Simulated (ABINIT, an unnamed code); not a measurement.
F (C2/c), treated twice.

```
F
1.0
     2.55632   -1.58403    0.00000
     2.55632    1.58403    0.00000
    -0.56211    0.00000    6.59771
F
4
Direct
  0.59583 0.91534 0.59796
  0.08466 0.40417 0.90204
  0.40417 0.08466 0.40204
  0.91534 0.59583 0.09796
```

The cell and positions are those that the Materials Project relaxed with its own functionals (PBE, PBE+U or r2SCAN), kept fixed.

The first (ABINIT, G0W0 on LDA, norm-conserving files, 4×4×2 mesh, 49 bands, screening to 114.3 eV, Godby-Needs plasmon pole) moved the gap on the mesh from 2.35 eV to 8.27 eV.

**Question.** What gap does the second give (ABINIT, G0W0 on LDA, norm-conserving files, 4×4×2 mesh, 100 bands, screening to 176.9 eV, Godby-Needs plasmon pole)?

8.13 eV, that is −0.15 eV from the first. More bands and a higher cutoff deepen the correlation part, unequally for the two edges.

In the G0W0 run levels were corrected at 1 k point alone, so a gap called «on the mesh» is the least over those, and an edge elsewhere would be missed.

The 4×4×2 mesh is coarse for this cell, which bears on the long-range parts of exchange and screening.

Wall times in the study that this comes from, which may hold more runs than are used here (ABINIT, LDA, F, 4 atoms, cutoff 36 Ha), all on 4 MPI ranks of Arm Neoverse N1, shared host:

| run | k-mesh | bands | screening cutoff | frequencies | wall time |
| --- | --- | --- | --- | --- | --- |
| SCF | 8×8×4 | – | – | – | 58 s |
| states at fixed density | 4×4×2 | 108 | – | – | 3.4 min |
| screening | 4×4×2 | 49 | 4.2 Ha | plasmon pole | 38 s |
| G0W0 self-energy | 4×4×2 | 49 | 4.2 Ha | plasmon pole | 4.3 s |
| screening | 4×4×2 | 100 | 6.5 Ha | plasmon pole | 1.9 min |
| G0W0 self-energy | 4×4×2 | 100 | 6.5 Ha | plasmon pole | 12 s |

Each time is that of one step. Some steps read the files of earlier runs, which need not all be listed here.

[Paths, hosts, dates, memory and timing lines, banners, echoed tables and standing remarks are left out of the program output.]

[Logs are printed without paths, hosts, clocks, repeated set-up lines and the standing remarks that a program may print on its own settings, such as how far it seeks lower states.]

[Runs of the session that timed out or met a known fault of the program may be left out.]

[Hosts, paths, dates, database ids (printed as entryN), source tags and the programs' standing remarks are cut or masked in the printed files.]

[G0W0 gaps are taken among the corrected bands and points alone; a level outside them can change the order at an edge.]

[Where the unnamed code stands beside ABINIT at settings called matched, ABINIT's density can come from a denser mesh and the files from another edition; pairs whose starting gaps differed by over 0.03 eV were left out, so agreement reads better than it is.]
